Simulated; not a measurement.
# LaN: band edges against volume, part 3 of 4

Wanted: the band edges of LaN over a range of volumes. The cell was relaxed beforehand at this level; its volume lies 10.1 % under that of the starting entry.

DFT LDA, scalar-relativistic, plane waves, PAW.

So far, gap (eV): step 5 (curvature at the band edges, V/V0 1.06) 1.51; step 8 (V/V0 1.03) 1.35.

## Step 11: Effective masses, V/V0 0.97

input.yaml

```yaml
crystal:
  lattice:
    - [4.3260947916, 0.0, 0.0]
    - [0.0, 4.3260947916, 0.0]
    - [0.0, 0.0, 3.4807880167]
  atoms:
    - { symbol: La, position: [0.5, 0.0, 0.2936279004] }
    - { symbol: La, position: [0.0, 0.5, 0.7063720996] }
    - { symbol: "N", position: [0.5, 0.5, 0.0] }
    - { symbol: "N", position: [0.0, 0.0, 0.0] }
kpoints:
  mp_grid: { grid: [6, 6, 8] }
hamiltonian:
  xc: lda
scf:
  occupations: { method: gaussian, width: 0.01 }
  n_extra_bands: 10
output:
  eigenvalues: true
  eigenstates:
    kpoints:
      - [0.0, 0.0, 0.0]
      - [0.005508155, 0.0, 0.0]
      - [0.0, 0.005508155, 0.0]
      - [0.0, 0.0, 0.004431877]
      - [0.003894854, 0.003894854, 0.0]
      - [0.003894854, -0.003894854, 0.0]
      - [0.003894854, 0.0, 0.00313381]
      - [0.003894854, 0.0, -0.00313381]
      [... 151 more points cut here ...]
checkpoint:
  read: start.run
  write: ck
  compress: false
  write_wavefunctions: false
  write_every: 100000
```

Launch:

```bash
$ dft run input.yaml --threads 4 --pin off --max-ram 8192MiB --backend cpu --events-out ev --progress --plain --runs-dir out
```

Numbers of over 12 decimals in the logs are rounded to 6 here.

The program printed:

```text
[...]
Crystal: 4 atoms, lattice volume = 65.143 Å³
Basis set: ecut = 420 eV, 1291 PW (Γ)
Bands: 26, of which v1, the nominal top of the filled ones, is band 16 counted from 1 (15 counted from 0)
Symmetry: 16 space group operations
[...]
k-points: 50 of 288
[...]
--- Band table (eV; the first three rows and the last of 50) ---
  k-point 0: bands = [... 12 lower, 12.3792, 12.4367, 13.3636, 13.3636, 14.6427, 15.9979, 16.0403, 16.5751, ... 6 higher]
  k-point 1: bands = [... 12 lower, 12.0611, 12.0611, 13.2260, 13.2260, 14.7531, 16.1208, 16.4184, 16.5339, ... 6 higher]
  k-point 2: bands = [... 12 lower, 11.5059, 11.5059, 12.7545, 12.7545, 15.0609, 16.1672, 16.9638, 16.9951, ... 6 higher]
  k-point 49: bands = [... 12 lower, 12.3235, 12.3235, 12.4361, 12.4361, 16.3889, 16.3889, 16.5991, 16.5991, ... 6 higher]
[key lines of the parts left out:]
SCF converged after 2 iterations
Free energy (F): -12905.262153 eV
Fermi energy:    14.130987 eV
```

It took 3.6 s on 4 threads of Arm Neoverse V1, shared host; peak memory 0.4 GiB; 13 s of CPU time.

At V/V0 = 0.97 the gap is 1.02 eV, from Γ–M at 0.37 to Γ, against 1.35 eV (Γ–M at 0.40 to Γ) at 1.03.

## Step 12: Another volume, V/V0 0.94

The next volume of the series.

The cell differs from the one that the last finished run ended in (a 4.326 → 4.263 Å, b 4.326 → 4.263 Å; other edges change by under 0.2 %).

input.yaml

```yaml
crystal:
  lattice:
    - [4.2626513717, 0.0, 0.0]
    - [0.0, 4.2626513717, 0.0]
    - [0.0, 0.0, 3.4742904926]
  atoms:
    - { symbol: La, position: [0.5, 0.0, 0.2852284957] }
    - { symbol: La, position: [0.0, 0.5, 0.7147715043] }
    - { symbol: "N", position: [0.5, 0.5, 0.0] }
    - { symbol: "N", position: [0.0, 0.0, 0.0] }
kpoints:
  mp_grid: { grid: [6, 6, 8] }
hamiltonian:
  xc: lda
scf:
  occupations: { method: gaussian, width: 0.02 }
output:
  forces: true
  stress: true
  eigenvalues: true
relax:
  adjacent_minimum: "off"
  f_tol: 0.001
  max_steps: 60
  cell: { stress_tol: 0.02, fix: [volume] }
```

The program printed:

```text
[...]
Crystal: 4 atoms, lattice volume = 63.129 Å³
Basis set: ecut = 420 eV, 1243 PW (Γ)
Bands: 20, of which v1, the nominal top of the filled ones, is band 16 counted from 1 (15 counted from 0)
Symmetry: 16 space group operations
[...]
k-points: 50 of 288
[...]
--- Relaxed structure (6 steps of the walk, 5 accepted, 2 SCFs on fresh bases) ---
[...]
cell:  # Å, volume = 63.1285 Å³
    - [4.298138, 0, 0.0]
    - [0, 4.298138, 0.0]
    - [0.0, 0.0, 3.417159]
  atoms:
    - { symbol: La, position: [0.500000, 0, 0.301990] }
    - { symbol: La, position: [0, 0.500000, 0.698010] }
    - { symbol: N, position: [0.500000, 0.500000, 0] }
    - { symbol: N, position: [0, 0, 0] }
[key lines of the parts left out:]
SCF converged after 5 iterations
Free energy (F): -12905.216655 eV
Fermi energy:    14.584260 eV
P = ⅓ Tr σ = 5.0867 GPa (50.867 kbar)
```

Wall time 12 s (4 threads); peak memory 0.4 GiB.

The steps of the relaxation:

| step | energy less that of the first step (eV) | largest force component (eV/Å) | pressure (GPa) | volume (Å³) |
| --- | --- | --- | --- | --- |
| 1 | 0.0000 | 0.7787 | 9.29 | 63.13 |
| 2 | 0.0978 | 1.3601 | 0.38 | 63.13 |
| 3 | -0.0507 | 0.0605 | 4.66 | 63.13 |
| 4 | -0.0515 | 0.0124 | 5.06 | 63.13 |
| 5 | -0.0515 | 0.0008 | 5.11 | 63.13 |
| 6* | -0.0518 | 0.0010 | 5.12 | 63.13 |
| 7 | -0.0518 | 0.0003 | 5.09 | 63.13 |
| 8* | -0.0519 | 0.0004 | 5.09 | 63.13 |

Relaxation steps marked * repeat the geometry before them on a plane-wave basis chosen anew for their cell, so energy and pressure can jump there. Relaxation step 2 was tried and not accepted.

The run keeps the 16 symmetry operations that it works with, so distortions that break them were not tested.

```csv
"conventional cell, symmetrised",before,after,change
a (Å),4.263,4.298,+0.8 %
b (Å),4.263,4.298,+0.8 %
c (Å),3.474,3.417,-1.6 %
volume (Å³/atom),15.78,15.78,-0.0 %
```

The atoms that moved most (Å, as changes of fractional coordinates times the final cell):

| atom | dx | dy | dz | length |
| --- | --- | --- | --- | --- |
| La1 | 0.000 | 0.000 | 0.057 | 0.057 |
| La2 | 0.000 | 0.000 | -0.057 | 0.057 |

The relaxation ends with a largest force component of 3.6e-4 eV/Å.

## Step 13: Bands over the whole zone, band mesh 10×10×12, V/V0 0.94

input.yaml

```yaml
crystal:
  lattice:
    - [4.2981375681, 0.0, 0.0]
    - [0.0, 4.2981375681, 0.0]
    - [0.0, 0.0, 3.4171585823]
  atoms:
    - { symbol: La, position: [0.5, 0.0, 0.3019903786] }
    - { symbol: La, position: [0.0, 0.5, 0.6980096214] }
    - { symbol: "N", position: [0.5, 0.5, 0.0] }
    - { symbol: "N", position: [0.0, 0.0, 0.0] }
kpoints:
  mp_grid: { grid: [6, 6, 8] }
  band_path:
    path:
      - [[0.0, 0.0, 0.0], [0.0, 0.5, 0.0], [0.5, 0.5, 0.0], [0.0, 0.0, 0.0], [0.0, 0.0, 0.5], [0.0, 0.5, 0.5], [0.5, 0.5, 0.5], [0.0, 0.0, 0.5]]
      - [[0.0, 0.5, 0.0], [0.0, 0.5, 0.5]]
      - [[0.5, 0.5, 0.0], [0.5, 0.5, 0.5]]
    npoints: 8
hamiltonian:
  xc: lda
scf:
  occupations: { method: gaussian, width: 0.01 }
  n_extra_bands: 10
output:
  eigenvalues: true
  boltztrap: { nscf_kmesh: [10, 10, 12] }
checkpoint:
  read: start.run
  write: ck
  compress: false
  write_wavefunctions: false
  write_every: 100000
```

The program printed:

```text
[...]
Crystal: 4 atoms, lattice volume = 63.129 Å³
Basis set: ecut = 420 eV, 1267 PW (Γ)
Bands: 26, of which v1, the nominal top of the filled ones, is band 16 counted from 1 (15 counted from 0)
Symmetry: 16 space group operations
[...]
k-points: 50 of 288
[...]
--- Band table (eV; the first three rows and the last of 50) ---
  k-point 0: bands = [... 12 lower, 12.9194, 12.9751, 13.9141, 13.9141, 15.0059, 16.4711, 16.5315, 17.2923, ... 6 higher]
  k-point 1: bands = [... 12 lower, 12.5528, 12.5528, 13.7740, 13.7740, 15.1207, 16.6082, 16.9818, 17.1384, ... 6 higher]
  k-point 2: bands = [... 12 lower, 11.9221, 11.9221, 13.2686, 13.2686, 15.4409, 16.7026, 17.5312, 17.5785, ... 6 higher]
  k-point 49: bands = [... 12 lower, 12.8530, 12.8530, 12.9819, 12.9819, 16.8995, 16.8995, 17.1933, 17.1933, ... 6 higher]
[key lines of the parts left out:]
SCF converged after 2 iterations
Free energy (F): -12905.216655 eV
Fermi energy:    14.584014 eV
```

Wall time 3.9 s (4 threads); peak memory 0.38 GiB; 14 s of CPU time.

The electronic bands at the labelled points (eV, zero at the Fermi level of the run; v1 is the highest filled band, c1 the lowest empty one):

| point | v4 | v3 | v2 | v1 | c1 | c2 | c3 | c4 |
| --- | --- | --- | --- | --- | --- | --- | --- | --- |
| Γ | -1.67 | -1.61 | -0.67 | -0.67 | 0.42 | 1.89 | 1.95 | 2.71 |
| halfway | -1.92 | -1.58 | -1.08 | -0.97 | 1.28 | 1.56 | 2.21 | 2.56 |
| X | -1.70 | -1.70 | -1.38 | -1.38 | 1.89 | 1.89 | 2.31 | 2.31 |
| halfway | -2.27 | -2.27 | -1.41 | -1.41 | 1.76 | 1.76 | 2.62 | 2.62 |
| M | -2.05 | -2.05 | -1.37 | -1.37 | 1.45 | 1.45 | 2.49 | 2.49 |
| halfway | -2.19 | -2.16 | -2.07 | -0.51 | 1.28 | 2.00 | 2.18 | 2.60 |
| Γ | -1.67 | -1.61 | -0.67 | -0.67 | 0.42 | 1.89 | 1.95 | 2.71 |
| halfway | -2.66 | -2.66 | -1.31 | -1.31 | 0.86 | 2.12 | 2.95 | 3.00 |
| Z | -3.22 | -3.22 | -2.17 | -2.17 | 1.56 | 2.45 | 2.83 | 3.35 |
| halfway | -3.53 | -2.82 | -1.92 | -1.31 | 2.30 | 2.89 | 2.91 | 3.18 |
| R | -2.66 | -2.66 | -1.75 | -1.75 | 2.88 | 2.88 | 3.11 | 3.11 |
| halfway | -1.80 | -1.80 | -1.72 | -1.72 | 2.69 | 2.69 | 2.91 | 2.91 |
| A | -1.73 | -1.73 | -1.60 | -1.60 | 2.31 | 2.31 | 2.61 | 2.61 |
| halfway | -2.55 | -2.15 | -1.78 | -1.32 | 2.43 | 2.96 | 3.09 | 3.16 |
| Z | -3.22 | -3.22 | -2.17 | -2.17 | 1.56 | 2.45 | 2.83 | 3.35 |
| jump to X | -1.70 | -1.70 | -1.38 | -1.38 | 1.89 | 1.89 | 2.31 | 2.31 |
| halfway | -2.60 | -2.60 | -1.85 | -1.85 | 2.42 | 2.42 | 2.96 | 2.96 |
| R | -2.66 | -2.66 | -1.75 | -1.75 | 2.88 | 2.88 | 3.11 | 3.11 |
| jump to M | -2.05 | -2.05 | -1.37 | -1.37 | 1.45 | 1.45 | 2.49 | 2.49 |
| halfway | -1.90 | -1.90 | -1.58 | -1.58 | 2.57 | 2.57 | 2.72 | 2.72 |
| A | -1.73 | -1.73 | -1.60 | -1.60 | 2.31 | 2.31 | 2.61 | 2.61 |

On this path the gap is indirect, 0.84 eV, with the valence top between M and Γ and the conduction bottom at Γ. The least direct gap is 1.09 eV.

## Step 14: Curvature at the band edges, V/V0 0.94

input.yaml, the sections that differ from step 13:

```yaml
kpoints:
  mp_grid: { grid: [6, 6, 8] }
output:
  eigenvalues: true
  eigenstates:
    kpoints:
      - [0.0, 0.0, 0.0]
      - [0.005472559, 0.0, 0.0]
      - [0.0, 0.005472559, 0.0]
      - [0.0, 0.0, 0.004350861]
      - [0.003869683, 0.003869683, 0.0]
      - [0.003869683, -0.003869683, 0.0]
      - [0.003869683, 0.0, 0.003076524]
      - [0.003869683, 0.0, -0.003076524]
      [... 151 more points cut here ...]
# crystal, hamiltonian, scf, checkpoint: as in step 13
```

The program printed:

```text
[...]
Crystal: 4 atoms, lattice volume = 63.129 Å³
Basis set: ecut = 420 eV, 1267 PW (Γ)
Bands: 26, of which v1, the nominal top of the filled ones, is band 16 counted from 1 (15 counted from 0)
Symmetry: 16 space group operations
[...]
k-points: 50 of 288
[...]
--- Band table (eV; the first three rows and the last of 50) ---
  k-point 0: bands = [... 12 lower, 12.9194, 12.9751, 13.9141, 13.9141, 15.0059, 16.4711, 16.5315, 17.2923, ... 6 higher]
  k-point 1: bands = [... 12 lower, 12.5528, 12.5528, 13.7740, 13.7740, 15.1207, 16.6082, 16.9818, 17.1384, ... 6 higher]
  k-point 2: bands = [... 12 lower, 11.9221, 11.9221, 13.2686, 13.2686, 15.4409, 16.7026, 17.5312, 17.5785, ... 6 higher]
  k-point 49: bands = [... 12 lower, 12.8530, 12.8530, 12.9819, 12.9819, 16.8995, 16.8995, 17.1933, 17.1933, ... 6 higher]
[key lines of the parts left out:]
SCF converged after 2 iterations
Free energy (F): -12905.216655 eV
Fermi energy:    14.584014 eV
```

Elapsed: 3.5 s, on 4 threads; peak memory 0.39 GiB.

At V/V0 = 0.94 the gap is 0.84 eV, from Γ–M at 0.36 to Γ, against 1.02 eV (Γ–M at 0.37 to Γ) at 0.97.

## Step 15: Another volume, V/V0 0.9

The next volume of the series.

The cell differs from the one that the last finished run ended in (a 4.298 → 4.201 Å, b 4.298 → 4.201 Å, c 3.417 → 3.424 Å).

input.yaml

```yaml
crystal:
  lattice:
    - [4.2013097298, 0.0, 0.0]
    - [0.0, 4.2013097298, 0.0]
    - [0.0, 0.0, 3.4242937499]
  atoms:
    - { symbol: La, position: [0.5, 0.0, 0.2852284957] }
    - { symbol: La, position: [0.0, 0.5, 0.7147715043] }
    - { symbol: "N", position: [0.5, 0.5, 0.0] }
    - { symbol: "N", position: [0.0, 0.0, 0.0] }
kpoints:
  mp_grid: { grid: [6, 6, 8] }
hamiltonian:
  xc: lda
scf:
  occupations: { method: gaussian, width: 0.02 }
output:
  forces: true
  stress: true
  eigenvalues: true
relax:
  adjacent_minimum: "off"
  f_tol: 0.001
  max_steps: 60
  cell: { stress_tol: 0.02, fix: [volume] }
```

The program printed:

```text
[...]
Crystal: 4 atoms, lattice volume = 60.442 Å³
Basis set: ecut = 420 eV, 1167 PW (Γ)
Bands: 20, of which v1, the nominal top of the filled ones, is band 16 counted from 1 (15 counted from 0)
Symmetry: 16 space group operations
[...]
k-points: 50 of 288
[...]
--- Relaxed structure (6 steps of the walk, 5 accepted, 2 SCFs on fresh bases) ---
[...]
cell:  # Å, volume = 60.4422 Å³
    - [4.256852, 0, 0.0]
    - [0, 4.256852, 0.0]
    - [0.0, 0.0, 3.335518]
  atoms:
    - { symbol: La, position: [0.5, 0, 0.313072] }
    - { symbol: La, position: [0, 0.5, 0.686928] }
    - { symbol: N, position: [0.5, 0.5, 0] }
    - { symbol: N, position: [0, 0, 0] }
[key lines of the parts left out:]
SCF converged after 5 iterations
Free energy (F): -12905.092323 eV
Fermi energy:    15.236462 eV
P = ⅓ Tr σ = 9.9850 GPa (99.850 kbar)
```

Elapsed: 11 s, on 4 threads; peak memory 0.41 GiB.

The relaxation ends with a largest force component of 1.6e-4 eV/Å.

## Step 16: Band mesh and path, band mesh 10×10×12, V/V0 0.9

input.yaml

```yaml
crystal:
  lattice:
    - [4.2568523256, 0.0, 0.0]
    - [0.0, 4.2568523256, 0.0]
    - [0.0, 0.0, 3.3355176588]
  atoms:
    - { symbol: La, position: [0.5, 0.0, 0.3130717903] }
    - { symbol: La, position: [0.0, 0.5, 0.6869282097] }
    - { symbol: "N", position: [0.5, 0.5, 0.0] }
    - { symbol: "N", position: [0.0, 0.0, 0.0] }
kpoints:
  mp_grid: { grid: [6, 6, 8] }
  band_path:
    path:
      - [[0.0, 0.0, 0.0], [0.0, 0.5, 0.0], [0.5, 0.5, 0.0], [0.0, 0.0, 0.0], [0.0, 0.0, 0.5], [0.0, 0.5, 0.5], [0.5, 0.5, 0.5], [0.0, 0.0, 0.5]]
      - [[0.0, 0.5, 0.0], [0.0, 0.5, 0.5]]
      - [[0.5, 0.5, 0.0], [0.5, 0.5, 0.5]]
    npoints: 8
hamiltonian:
  xc: lda
scf:
  occupations: { method: gaussian, width: 0.01 }
  n_extra_bands: 10
output:
  eigenvalues: true
  boltztrap: { nscf_kmesh: [10, 10, 12] }
checkpoint:
  read: start.run
  write: ck
  compress: false
  write_wavefunctions: false
  write_every: 100000
```

The program printed:

```text
[...]
Crystal: 4 atoms, lattice volume = 60.442 Å³
Basis set: ecut = 420 eV, 1139 PW (Γ)
Bands: 26, of which v1, the nominal top of the filled ones, is band 16 counted from 1 (15 counted from 0)
Symmetry: 16 space group operations
[...]
k-points: 50 of 288
[...]
--- Band table (eV; the first three rows and the last of 50) ---
  k-point 0: bands = [... 12 lower, 13.6944, 13.7346, 14.7030, 14.7030, 15.5360, 16.9928, 17.3111, 18.1886, ... 6 higher]
  k-point 1: bands = [... 12 lower, 13.2538, 13.2538, 14.5599, 14.5599, 15.6568, 17.1959, 17.8005, 18.0827, ... 6 higher]
  k-point 2: bands = [... 12 lower, 12.5146, 12.5146, 14.0070, 14.0070, 15.9941, 17.4451, 18.3458, 18.4227, ... 6 higher]
  k-point 49: bands = [... 12 lower, 13.6028, 13.6028, 13.7656, 13.7656, 17.6344, 17.6344, 18.0419, 18.0419, ... 6 higher]
[key lines of the parts left out:]
SCF converged after 2 iterations
Free energy (F): -12905.092323 eV
Fermi energy:    15.236116 eV
```

Elapsed: 3.7 s, on 4 threads; peak memory 0.38 GiB; 14 s of CPU time.

The electronic bands at the labelled points (eV, zero at the Fermi level of the run; v1 is the highest filled band, c1 the lowest empty one):

```
    point     v4     v3     v2     v1    c1    c2    c3    c4
        Γ  -1.54  -1.50  -0.53  -0.53  0.30  1.76  2.08  2.95
  halfway  -1.80  -1.45  -0.95  -0.86  1.26  1.50  2.44  2.73
        X  -1.62  -1.62  -1.23  -1.23  2.07  2.07  2.49  2.49
  halfway  -2.23  -2.23  -1.36  -1.36  1.88  1.88  2.79  2.79
        M  -2.00  -2.00  -1.37  -1.37  1.49  1.49  2.65  2.65
  halfway  -2.13  -2.03  -2.00  -0.42  1.25  2.03  2.45  2.77
        Γ  -1.54  -1.50  -0.53  -0.53  0.30  1.76  2.08  2.95
  halfway  -2.72  -2.72  -1.23  -1.23  0.76  2.21  3.11  3.19
        Z  -3.38  -3.38  -2.16  -2.16  1.49  2.56  2.96  3.54
  halfway  -3.69  -2.85  -1.89  -1.25  2.34  3.04  3.04  3.40
        R  -2.60  -2.60  -1.64  -1.64  3.06  3.06  3.23  3.23
  halfway  -1.71  -1.71  -1.66  -1.66  2.83  2.83  3.09  3.09
        A  -1.63  -1.63  -1.47  -1.47  2.40  2.40  2.81  2.81
  halfway  -2.61  -2.08  -1.73  -1.33  2.52  3.12  3.23  3.38
        Z  -3.38  -3.38  -2.16  -2.16  1.49  2.56  2.96  3.54
jump to X  -1.62  -1.62  -1.23  -1.23  2.07  2.07  2.49  2.49
  halfway  -2.59  -2.59  -1.73  -1.73  2.58  2.58  3.12  3.12
        R  -2.60  -2.60  -1.64  -1.64  3.06  3.06  3.23  3.23
jump to M  -2.00  -2.00  -1.37  -1.37  1.49  1.49  2.65  2.65
  halfway  -1.83  -1.83  -1.53  -1.53  2.67  2.67  2.94  2.94
        A  -1.63  -1.63  -1.47  -1.47  2.40  2.40  2.81  2.81
```

On this path the gap is indirect, 0.60 eV, with the valence top between M and Γ and the conduction bottom at Γ. The least direct gap is 0.83 eV.

## Step 17: Curvature at the band edges, V/V0 0.9

input.yaml, the sections that differ from step 16:

```yaml
kpoints:
  mp_grid: { grid: [6, 6, 8] }
output:
  eigenvalues: true
  eigenstates:
    kpoints:
      - [0.0, 0.0, 0.0]
      - [0.005419993, 0.0, 0.0]
      - [0.0, 0.005419993, 0.0]
      - [0.0, 0.0, 0.004246913]
      - [0.003832514, 0.003832514, 0.0]
      - [0.003832514, -0.003832514, 0.0]
      - [0.003832514, 0.0, 0.003003021]
      - [0.003832514, 0.0, -0.003003021]
      [... 151 more points cut here ...]
# crystal, hamiltonian, scf, checkpoint: as in step 16
```

The program printed:

```text
[...]
Crystal: 4 atoms, lattice volume = 60.442 Å³
Basis set: ecut = 420 eV, 1139 PW (Γ)
Bands: 26, of which v1, the nominal top of the filled ones, is band 16 counted from 1 (15 counted from 0)
Symmetry: 16 space group operations
[...]
k-points: 50 of 288
[...]
--- Band table (eV; the first three rows and the last of 50) ---
  k-point 0: bands = [... 12 lower, 13.6944, 13.7346, 14.7030, 14.7030, 15.5360, 16.9928, 17.3111, 18.1886, ... 6 higher]
  k-point 1: bands = [... 12 lower, 13.2538, 13.2538, 14.5599, 14.5599, 15.6568, 17.1959, 17.8005, 18.0827, ... 6 higher]
  k-point 2: bands = [... 12 lower, 12.5146, 12.5146, 14.0070, 14.0070, 15.9941, 17.4451, 18.3458, 18.4227, ... 6 higher]
  k-point 49: bands = [... 12 lower, 13.6028, 13.6028, 13.7656, 13.7656, 17.6344, 17.6344, 18.0419, 18.0419, ... 6 higher]
[key lines of the parts left out:]
SCF converged after 2 iterations
Free energy (F): -12905.092323 eV
Fermi energy:    15.236116 eV
```

The job ended after 3.3 s (4 threads; peak memory 0.39 GiB).

At V/V0 = 0.9 the gap is 0.60 eV, from Γ–M at 0.34 to Γ, against 0.84 eV (Γ–M at 0.36 to Γ) at 0.94.

(Continued in part 4 of 4.)

[Launcher and loader lines and one remark on files are left out of these logs.]

[Logs are printed without paths, hosts, clocks, repeated set-up lines and the standing remarks that a program may print on its own settings, such as how far it seeks lower states.]

[Hosts, paths, dates, database ids (printed as entryN), source tags and the programs' standing remarks are cut or masked in the printed files.]
